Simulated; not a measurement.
## Magnetic state of Mn3AlC from several starts

A self-consistent run ends on one state, which hangs on the start. Several orders of Mn3AlC are therefore started and their energies compared.

Method: PBEsol; plane-wave spin-polarised DFT, collinear, PAW, self-consistent single point; PAW set soft_1.

**1. The structure**

It takes space group Pm-3m (No. 221, cubic). The conventional cell has a = 3.961 Å, b = 3.961 Å, c = 3.961 Å, α = 90.00°, β = 90.00°, γ = 90.00°. Mn has 2 C at 1.98 Å and 8 Mn at 2.80 Å and 4 Al at 2.80 Å nearest. Nearest to Al lie 12 Mn at 2.80 Å. C has 6 Mn at 1.98 Å nearest. Farther neighbours are not listed.

**2. Order 1, typed as ferro +++**

The first start has every moment pointing the same way.

Input file input.yaml:

```yaml
crystal:
  lattice:
    - [3.96074753, 0.0, 0.0]
    - [0.0, 3.96074753, 0.0]
    - [0.0, 0.0, 3.96074753]
  atoms:
    - { symbol: Mn, position: [0.0, 0.5, 0.5], spin: 3.5 }
    - { symbol: Mn, position: [0.5, 0.5, 0.0], spin: 3.5 }
    - { symbol: Mn, position: [0.5, 0.0, 0.5], spin: 3.5 }
    - { symbol: Al, position: [0.0, 0.0, 0.0] }
    - { symbol: C, position: [0.5, 0.5, 0.5] }
magnetization:
  spin_polarized: true
kpoints:
  mp_grid: { grid: [10, 10, 10] }
hamiltonian:
  xc: pbesol
  pseudopotentials: { kind: paw, paw: { folder: soft_1 }, xc_functional: pbe }
scf:
  occupations: { method: fermi_dirac, width: 0.1 }
  lower_state_search: "off"
checkpoint:
  write: ground.run
  compress: false
  write_wavefunctions: false
  write_every: 100000
```

Started as:

```sh
$ dft run input.yaml --threads 4 --pin off --max-ram 8192MiB --backend cpu --events-out ev --progress --plain --runs-dir out
```

Numbers of over 12 decimals in the logs are rounded to 6 here.

Log:

```text
Engine: dft, x86_64-unknown-linux-gnu
Pseudopotentials: kind: paw
Pseudopotential: Mn, paw, valence charge 15, recommended cutoff 420 eV (normal), soft_1/Mn.paw
Pseudopotential: Al, paw, valence charge 3, recommended cutoff 420 eV (normal), soft_1/Al.paw
Pseudopotential: C, paw, valence charge 4, recommended cutoff 420 eV (normal), soft_1/C.paw
Functional definition: PBEsol
  exchange = pbesol_x
  correlation = pbesol_c
Crystal: 5 atoms, lattice volume = 62.134 Å³
Basis set: ecut = 420 eV, 1213 PW (Γ)
Bands: 38, of which v1, the nominal top of the filled ones, is band 26 counted from 1 (25 counted from 0)
Symmetry: 48 space group operations
Space group: Pm-3m (ITA 221), of the structure as read, at distance tolerance 4.0e-5 Å
Magnetic group: BNS 221.92 (UNI 1594), of the structure as read, at distance tolerance 4.0e-5 Å
k-points: 56 of 1000
Non-local potential: Mn, projectors of the file, l = 0: 3, l = 1: 2, l = 2: 3, l = 3: 1
Non-local potential: Al, projectors of the file, l = 0: 2, l = 1: 2, l = 2: 1
Non-local potential: C, projectors of the file, l = 0: 2, l = 1: 2, l = 2: 1
PAW form: soft (Blöchl's): semilocal exchange-correlation on the pseudo side does not see the compensation charge
PAW frozen core: Mn, regenerated for the run's functional, and the local potential with it (the file was generated under x = pbe(κ = 0.804, μ = 0.219515), c = pbe(β = 0.066725))
PAW frozen core: Al, regenerated for the run's functional, and the local potential with it (the file was generated under x = pbe(κ = 0.804, μ = 0.219515), c = pbe(β = 0.066725))
PAW frozen core: C, regenerated for the run's functional, and the local potential with it (the file was generated under x = pbe(κ = 0.804, μ = 0.219515), c = pbe(β = 0.066725))
PAW one-centre angular grid: Mn, 590 points (default); XC on 64 Gauss nodes
PAW one-centre angular grid: Al, 110 points (default); XC on 64 Gauss nodes
PAW one-centre angular grid: C, 110 points (default); XC on 64 Gauss nodes
Initial density: superposition of atomic densities (chi_scale 0.1, normalization cell, long waves kept (reshape's long-wave potential 0.01 eV rms))
Starting moments: Σ|m| = 10.5 μB on 3 of 5 sites
Initial wavefunctions: pseudopotential atomic-orbital guess
Functional: x = pbesol(κ = 0.804, μ = 0.123457), c = pbesol(β = 0.046)
SCF iter   1: F=—  HF=-12378.278366 eV  |F-HF|=—  |Δ(HF+E_count)|=         —  Δρ=4.93e-2 (↑2.86e-2 ↓4.93e-2)  dr2=3.50e0  dr2_m=5.05e-1  M=8.479 μB ∫|m|=9.104 μB  β_m=0.30  ethr=3.10e-3  ⟨swp⟩=5.7  Hψ=14154  notcnv=0
preconditioner: auto → Kerker (q_TF=auto, 2.649 Å⁻¹)  [metal: Δε(μ)=0.019 eV  Ē_g=7.467 eV  σ=0.100 eV  W_gap=0.05  n_scr=18 (ndim 8)  ℏωp=24.9 eV  f_vac=0.000  D(μ)=3.89/eV (n_scr^D=32)]
spin=Collinear: Kerker preconditioning applied to the charge; magnetization (m = ρ↑ − ρ↓) channel mixes plain (no charge-response kernel on spin).
SCF iter   2: F=—  HF=-12377.977451 eV  |F-HF|=—  |Δ(HF+E_count)|=   3.01e-1  Δρ=4.18e-2 (↑2.80e-2 ↓4.18e-2)  dr2=1.62e0  dr2_m=5.64e-1  M=8.310 μB ∫|m|=9.024 μB  β_m=0.30  ethr=3.10e-3  ⟨swp⟩=2.0  Hψ=6054  notcnv=0  defer=220
Mixer restart at iter 2: flushing history
spin-set hold released at iteration 2 (the charge has settled, or the pull on large starting moments outlasts its swing): the magnetisation degrees of freedom join the quasi-Newton model from the next iteration; the mixer history was flushed
SCF iter   3: F=—  HF=-12377.902659 eV  |F-HF|=—  |Δ(HF+E_count)|=   7.48e-2  Δρ=3.50e-2 (↑2.60e-2 ↓3.50e-2)  dr2=8.33e-1  dr2_m=4.69e-1  M=8.024 μB ∫|m|=8.805 μB  β_m=0.48  ethr=3.10e-3  ⟨swp⟩=2.0  Hψ=4500  notcnv=0  defer=220
SCF iter   4: F=—  HF=-12377.902170 eV  |F-HF|=—  |Δ(HF+E_count)|=   4.89e-4  Δρ=1.91e-2 (↑1.80e-2 ↓1.91e-2)  dr2=8.79e-2  dr2_m=1.89e-1  M=7.072 μB ∫|m|=8.018 μB  β_m=0.82  ethr=1.60e-3  ⟨swp⟩=2.1  Hψ=5841  notcnv=0  defer=215
SCF iter   5: F=—  HF=-12377.996919 eV  |F-HF|=—  |Δ(HF+E_count)|=   9.47e-2  Δρ=1.27e-2 (↑1.27e-2 ↓3.04e-3)  dr2=1.16e-1  dr2_m=1.90e-2  M=6.010 μB ∫|m|=6.939 μB  β_m=0.91  ethr=1.69e-4  ⟨swp⟩=2.0  Hψ=7158  notcnv=0  defer=213
SCF iter   6: F=—  HF=-12378.018298 eV  |F-HF|=—  |Δ(HF+E_count)|=   2.14e-2  Δρ=1.22e-2 (↑1.22e-2 ↓8.18e-3)  dr2=1.97e-1  dr2_m=3.79e-3  M=6.025 μB ∫|m|=6.907 μB  β_m=0.67  ethr=1.69e-4  ⟨swp⟩=2.0  Hψ=8048  notcnv=0  defer=213
SCF iter   7: F=—  HF=-12377.990951 eV  |F-HF|=—  |Δ(HF+E_count)|=   2.73e-2  Δρ=4.93e-3 (↑4.93e-3 ↓4.35e-3)  dr2=4.26e-2  dr2_m=2.02e-4  M=5.992 μB ∫|m|=6.854 μB  β_m=0.84  ethr=1.69e-4  ⟨swp⟩=2.2  Hψ=6617  notcnv=0  defer=212
SCF iter   8: F=—  HF=-12377.984870 eV  |F-HF|=—  |Δ(HF+E_count)|=   6.08e-3  Δρ=8.34e-4 (↑8.34e-4 ↓6.94e-4)  dr2=1.10e-3  dr2_m=2.01e-5  M=5.904 μB ∫|m|=6.739 μB  β_m=0.77  ethr=8.19e-5  ⟨swp⟩=2.0  Hψ=5603  notcnv=0  defer=212
SCF iter   9: F=—  HF=-12377.984579 eV  |F-HF|=—  |Δ(HF+E_count)|=   2.92e-4  Δρ=2.56e-4 (↑2.56e-4 ↓1.12e-4)  dr2=4.17e-5  dr2_m=1.39e-5  M=5.891 μB ∫|m|=6.719 μB  β_m=0.89  ethr=2.12e-6  ⟨swp⟩=2.6  Hψ=6620  notcnv=0  defer=212
SCF iter  10: F=—  HF=-12377.984573 eV  |F-HF|=—  |Δ(HF+E_count)|=   5.43e-6  Δρ=3.20e-5 (↑3.20e-5 ↓3.07e-5)  dr2=1.79e-6  dr2_m=9.34e-8  M=5.883 μB ∫|m|=6.709 μB  β_m=0.92  ethr=8.01e-8  ⟨swp⟩=1.9  Hψ=4727  notcnv=0  defer=212
SCF iter  11: F=—  HF=-12377.984573 eV  |F-HF|=—  |Δ(HF+E_count)|=   7.14e-7  Δρ=2.24e-5 (↑2.24e-5 ↓9.50e-6)  dr2=2.29e-7  dr2_m=9.07e-8  M=5.881 μB ∫|m|=6.707 μB  β_m=0.94  ethr=3.44e-9  ⟨swp⟩=2.0  Hψ=4961  notcnv=0  defer=212
SCF iter  12: F=-12377.984573 eV  HF=-12377.984573 eV  |F-HF|=2.02e-8  |Δ(HF+E_count)|=   2.50e-8  Δρ=5.17e-6 (↑5.17e-6 ↓3.37e-6)  dr2=2.92e-8  dr2_m=1.11e-9  M=5.882 μB ∫|m|=6.708 μB  ethr=1.92e-10  ⟨swp⟩=2.0  Hψ=7680  notcnv=0
SCF 1 converged in 12 iterations: F = -12377.984573 eV  dr2 = 2.92e-8
  greatest PAW one-centre occupation: 1.001 electrons in one spin orbital (limit 2), on the Mn atom at site 2 (counted from 0), in its partial waves of l = 1
SCF converged after 12 iterations
Magnetization: 5.8819 μB (28.9409 up, 23.0591 down)
Absolute magnetization: 6.7077 μB (∫|ρ↑−ρ↓|, with the PAW one-centre terms)
Spin contamination: 0.1331 ħ² per cell (⟨S²⟩ above its minimum at these occupations)
Per-site moments (μB) at R_I (Å): [(1.826774, 0.816904), (1.826774, 0.816904), (1.826774, 0.816904), (-0.133510, 1.155277), (-0.172218, 0.816904)]
Free energy (F): -12377.984573 eV
Harris-Foulkes:  -12377.984573 eV  (|F-HF|=2.02e-8)
Internal energy: -12377.817716 eV  (E = F + TS)
E sigma→0 (E₀):  -12377.901144 eV
Entropy (-TS):   -0.166856 eV (-33.371 meV/atom)
Fermi energy:    13.382756 eV
--- Per-component energies (eV) ---
  E_band       = -732.394364
  E_kinetic    = 1061.771459
  E_local      = -7502.567145  (includes V_loc(G=0)·N_el)
  E_nonlocal   = 1408.959389
  E_hartree    = 2929.869242
  E_xc         = -408.776701
  E_vxc        = -504.052987  (∫ρ·V_xc dr)
  E_paw        = -4444.098633  (= ΣΔE_a)
  E_vpaw       = -1056.229155  (= ΣTr[D̂ρ^β])
  E_aug_tail   = 0.000327  (compensation charges beyond the density's cutoff)
  E_ewald      = -5423.524847
  E_core_change = 0.549191  (= ΣΔE_core)
  E_smearing   = -0.166856  (= −TS)
  E_closure    = -0.000000  (closes the sum)
  Σ components = -12377.984573   (vs F -12377.984573, Δ=0.00e0)
```

Run time: 2.8 s. Hardware: 4 threads of Intel Xeon Platinum 8559C (Emerald Rapids), shared host; peak memory 0.51 GiB.

Site moment by atom:

```
atom  site moment (μB)
 Mn1              1.83
 Mn2              1.83
 Mn3              1.83
 Al4             -0.13
  C5             -0.17
```

The run ends ferromagnetic, with moments up to 1.83 μB.

**3. Start 2: ferri ++−**

Now an order with opposed moments, at the same cutoff and smearing.

input.yaml: that of step 2 with these lines changed.

```diff
@@ -8,3 +8,3 @@
     - { symbol: Mn, position: [0.5, 0.5, 0.0], spin: 3.5 }
-    - { symbol: Mn, position: [0.5, 0.0, 0.5], spin: 3.5 }
+    - { symbol: Mn, position: [0.5, 0.0, 0.5], spin: -3.5 }
     - { symbol: Al, position: [0.0, 0.0, 0.0] }
@@ -26 +26,6 @@
   write_every: 100000
+output:
+  write_density: true
+  write_potential: true
+  elf: true
+  volumetric_format: npy
```

Log:

```text
[...]
Crystal: 5 atoms, lattice volume = 62.134 Å³
Basis set: ecut = 420 eV, 1213 PW (Γ)
Bands: 38, of which v1, the nominal top of the filled ones, is band 26 counted from 1 (25 counted from 0)
Symmetry: 16 space group operations
[...]
k-points: 126 of 1000
[...]
Starting moments: Σ|m| = 10.5 μB on 3 of 5 sites
[...]
SCF iter   1: F=—  HF=-12378.213208 eV  |F-HF|=—  |Δ(HF+E_count)|=         —  Δρ=4.51e-2 (↑3.71e-2 ↓4.51e-2)  dr2=4.02e0  dr2_m=5.35e-1  M=2.938 μB ∫|m|=9.095 μB  β_m=0.30  ethr=3.10e-3  ⟨swp⟩=5.1  Hψ=31523  notcnv=0  defer=27
[...]
SCF iter  19: F=-12377.872074 eV  HF=-12377.872074 eV  |F-HF|=6.99e-9  |Δ(HF+E_count)|=  5.93e-10  Δρ=2.03e-6 (↑2.03e-6 ↓1.55e-6)  dr2=7.90e-9  dr2_m=8.11e-11  M=0.562 μB ∫|m|=5.959 μB  ethr=5.79e-11  ⟨swp⟩=1.0  Hψ=21937  notcnv=0
SCF 1 converged in 19 iterations: F = -12377.872074 eV  dr2 = 7.90e-9
[...]
SCF converged after 19 iterations
an eigenvalue changed by more than its tolerance at an iteration that met the thresholds in force, so the SCF went on 1 time: the last check found none over its tolerance
Magnetization: 0.5616 μB (26.2808 up, 25.7192 down)
Absolute magnetization: 5.9611 μB (∫|ρ↑−ρ↓|, with the PAW one-centre terms)
[...]
Per-site moments (μB) at R_I (Å): [(1.360986, 0.816904), (1.360986, 0.816904), (-2.148860, 0.816904), (-0.035417, 1.155277), (-0.026332, 0.816904)]
Free energy (F): -12377.872074 eV
[...]
Internal energy: -12377.715753 eV  (E = F + TS)
E sigma→0 (E₀):  -12377.793913 eV
Entropy (-TS):   -0.156321 eV (-31.264 meV/atom)
Fermi energy:    13.295279 eV
[...]
--- Band table (eV; the first three rows and the last of 252) ---
  k-point 0 ↑: bands = [... 22 lower, 12.2306, 12.2306, 12.6203, 13.5409, 13.7476, 14.0190, 14.1621, 14.6885, ... 8 higher]
  k-point 1 ↑: bands = [... 22 lower, 12.1986, 12.3110, 12.6285, 13.5564, 13.7891, 13.9633, 14.1691, 14.6601, ... 8 higher]
  k-point 2 ↑: bands = [... 22 lower, 12.1082, 12.5260, 12.5518, 13.5232, 13.7537, 14.0014, 14.1799, 14.5773, ... 8 higher]
  k-point 125 ↓: bands = [... 22 lower, 11.9754, 11.9754, 12.4943, 12.6716, 12.6716, 14.2345, 14.4463, 14.4463, ... 8 higher]
```

The job ended after 7.6 s (4 threads; peak memory 0.69 GiB).

Site moment by atom:

```
atom  site moment (μB)
 Mn1              1.36
 Mn2              1.36
 Mn3             -2.15
 Al4             -0.04
  C5             -0.03
```

The run ends ferrimagnetic, with moments up to 2.15 μB, 22.5 meV an atom above the first run in free energy.

Spin density in the ac plane at fractional y = 0.500, with atoms of Mn and C within 0.2 Å of it.

Ten even steps from '_' (0.0 e/Å³) to '@' (2.9 e/Å³), each cell a mean:
```
__________..==**--..________
______________..____________
____________________________
____________________________
..________________________..
++::______________________--
@@==____________________..**
##--______________________==
::..______________________..
____________________________
____________________________
____________________________
__________..--==::__________
__________::##@@++..________
```
Columns run along a (4.0 Å), rows up along c (4.0 Å). Atoms in or near the plane, at fractional coordinates: Mn at (0.00, 0.50), Mn at (0.50, 0.00), C at (0.50, 0.50).

Valence density in the ac plane at fractional y = 0.500, with atoms of Mn and C within 0.2 Å of it. It is the smooth field of the valence electrons, not physical close to the nuclei.

Ten even steps from '_' (0 e/Å³) to '@' (27 e/Å³), each cell a mean:
```
__________..++##==..________
____________..::..__________
____________________________
____________________________
..________________________..
++--____________________..==
@@++..__________________::##
##==..__________________..++
::..______________________..
____________________________
____________________________
____________....____________
__________..==++--__________
__________::##@@++..________
```
Columns run along a (4.0 Å), rows up along c (4.0 Å). Atoms in or near the plane, at fractional coordinates: Mn at (0.00, 0.50), Mn at (0.50, 0.00), C at (0.50, 0.50).

ELF in the ac plane at fractional y = 0.500, with atoms of Mn and C within 0.2 Å of it. It is the smooth field of the valence electrons, not physical close to the nuclei.

Ten even steps from '_' (0.05) to '@' (0.78), each cell a mean:
```
----::..::++%%@@##==..::----
------::..--++**==::..::----
..::----::::::--::::::--::::
::....--==++++++++++==::....
++--::::**%%@@%%@@%%++::::==
%%##--::##@@**==**@@++::==##
@@%%++--##%%::__==%%++--**@@
@@##==::##%%==::**@@++::++%%
**++::::**@@%%%%@@%%++::--++
--::..--++**######**==::..::
....::----::::--::::----::..
::----::..::==++--::..----::
------..::++##%%##--..::----
----::..--**@@@@%%++::..----
```
Columns run along a (4.0 Å), rows up along c (4.0 Å). Atoms in or near the plane, at fractional coordinates: Mn at (0.00, 0.50), Mn at (0.50, 0.00), C at (0.50, 0.50).

**4. Order 3, typed as antiferro q=(1/2,1/2,1/2) +−+−+−**

Wavevectors q are in fractions of the reciprocal vectors of the first cell as typed.

This order needs a doubled cell of 10 atoms.

input.yaml, the sections that differ from step 3:

```yaml
crystal:
  lattice:
    - [7.92149506, 0.0, 0.0]
    - [3.96074753, 3.96074753, 0.0]
    - [3.96074753, 0.0, 3.96074753]
  atoms:
    - { symbol: Mn, position: [0.5, 0.5, 0.5], spin: 3.5 }
    - { symbol: Mn, position: [0.0, 0.5, 0.5], spin: -3.5 }
    - { symbol: Mn, position: [0.0, 0.5, 0.0], spin: 3.5 }
    - { symbol: Mn, position: [0.5, 0.5, 0.0], spin: -3.5 }
    - { symbol: Mn, position: [0.0, 0.0, 0.5], spin: 3.5 }
    - { symbol: Mn, position: [0.5, 0.0, 0.5], spin: -3.5 }
    - { symbol: Al, position: [0.0, 0.0, 0.0] }
    - { symbol: Al, position: [0.5, 0.0, 0.0] }
    - { symbol: C, position: [0.75, 0.5, 0.5] }
    - { symbol: C, position: [0.25, 0.5, 0.5] }
kpoints:
  mp_grid: { grid: [5, 10, 10] }
# magnetization, hamiltonian, scf, checkpoint: as in step 3
# output: removed
```

Log:

```text
[...]
Crystal: 10 atoms, lattice volume = 124.269 Å³
Basis set: ecut = 420 eV, 2421 PW (Γ)
Bands: 75, of which v1, the nominal top of the filled ones, is band 52 counted from 1 (51 counted from 0)
Symmetry: 12 space group operations
[...]
k-points: 58 of 500
[...]
Starting moments: Σ|m| = 21 μB on 6 of 10 sites
[...]
Free energy (F): -24755.846916 eV
[...]
Internal energy: -24755.471094 eV  (E = F + TS)
E sigma→0 (E₀):  -24755.659005 eV
Entropy (-TS):   -0.375822 eV (-37.582 meV/atom)
Fermi energy:    13.269460 eV
[...]
[key lines of the parts left out:]
SCF converged after 13 iterations
Magnetization: 0.0000 μB (52.0000 up, 52.0000 down)
```

The job ended after 4.4 s (4 threads; peak memory 1 GiB).

Site moment by atom:

```
atom  site moment (μB)
 Mn1              1.63
 Mn2             -1.63
 Mn3              1.63
 Mn4             -1.63
 Mn5              1.63
 Mn6             -1.63
 Al7              0.00
 Al8              0.00
  C9              0.00
 C10              0.00
```

The run ends antiferromagnetic, with moments up to 1.63 μB, 12.2 meV an atom above the first run in free energy.

[end of part 1 of 2]

[Logs and program files are shortened in this print: banners, set-up blocks, solver, clock and traceback lines can be left out without a mark of their own.]

[Logs are printed without paths, hosts, clocks, repeated set-up lines and the standing remarks that a program may print on its own settings, such as how far it seeks lower states.]

[Hosts, paths, dates, database ids (printed as entryN), source tags and the programs' standing remarks are cut or masked in the printed files.]

[Where a cell is said to come from a database of computed structures, the database is the Materials Project.]
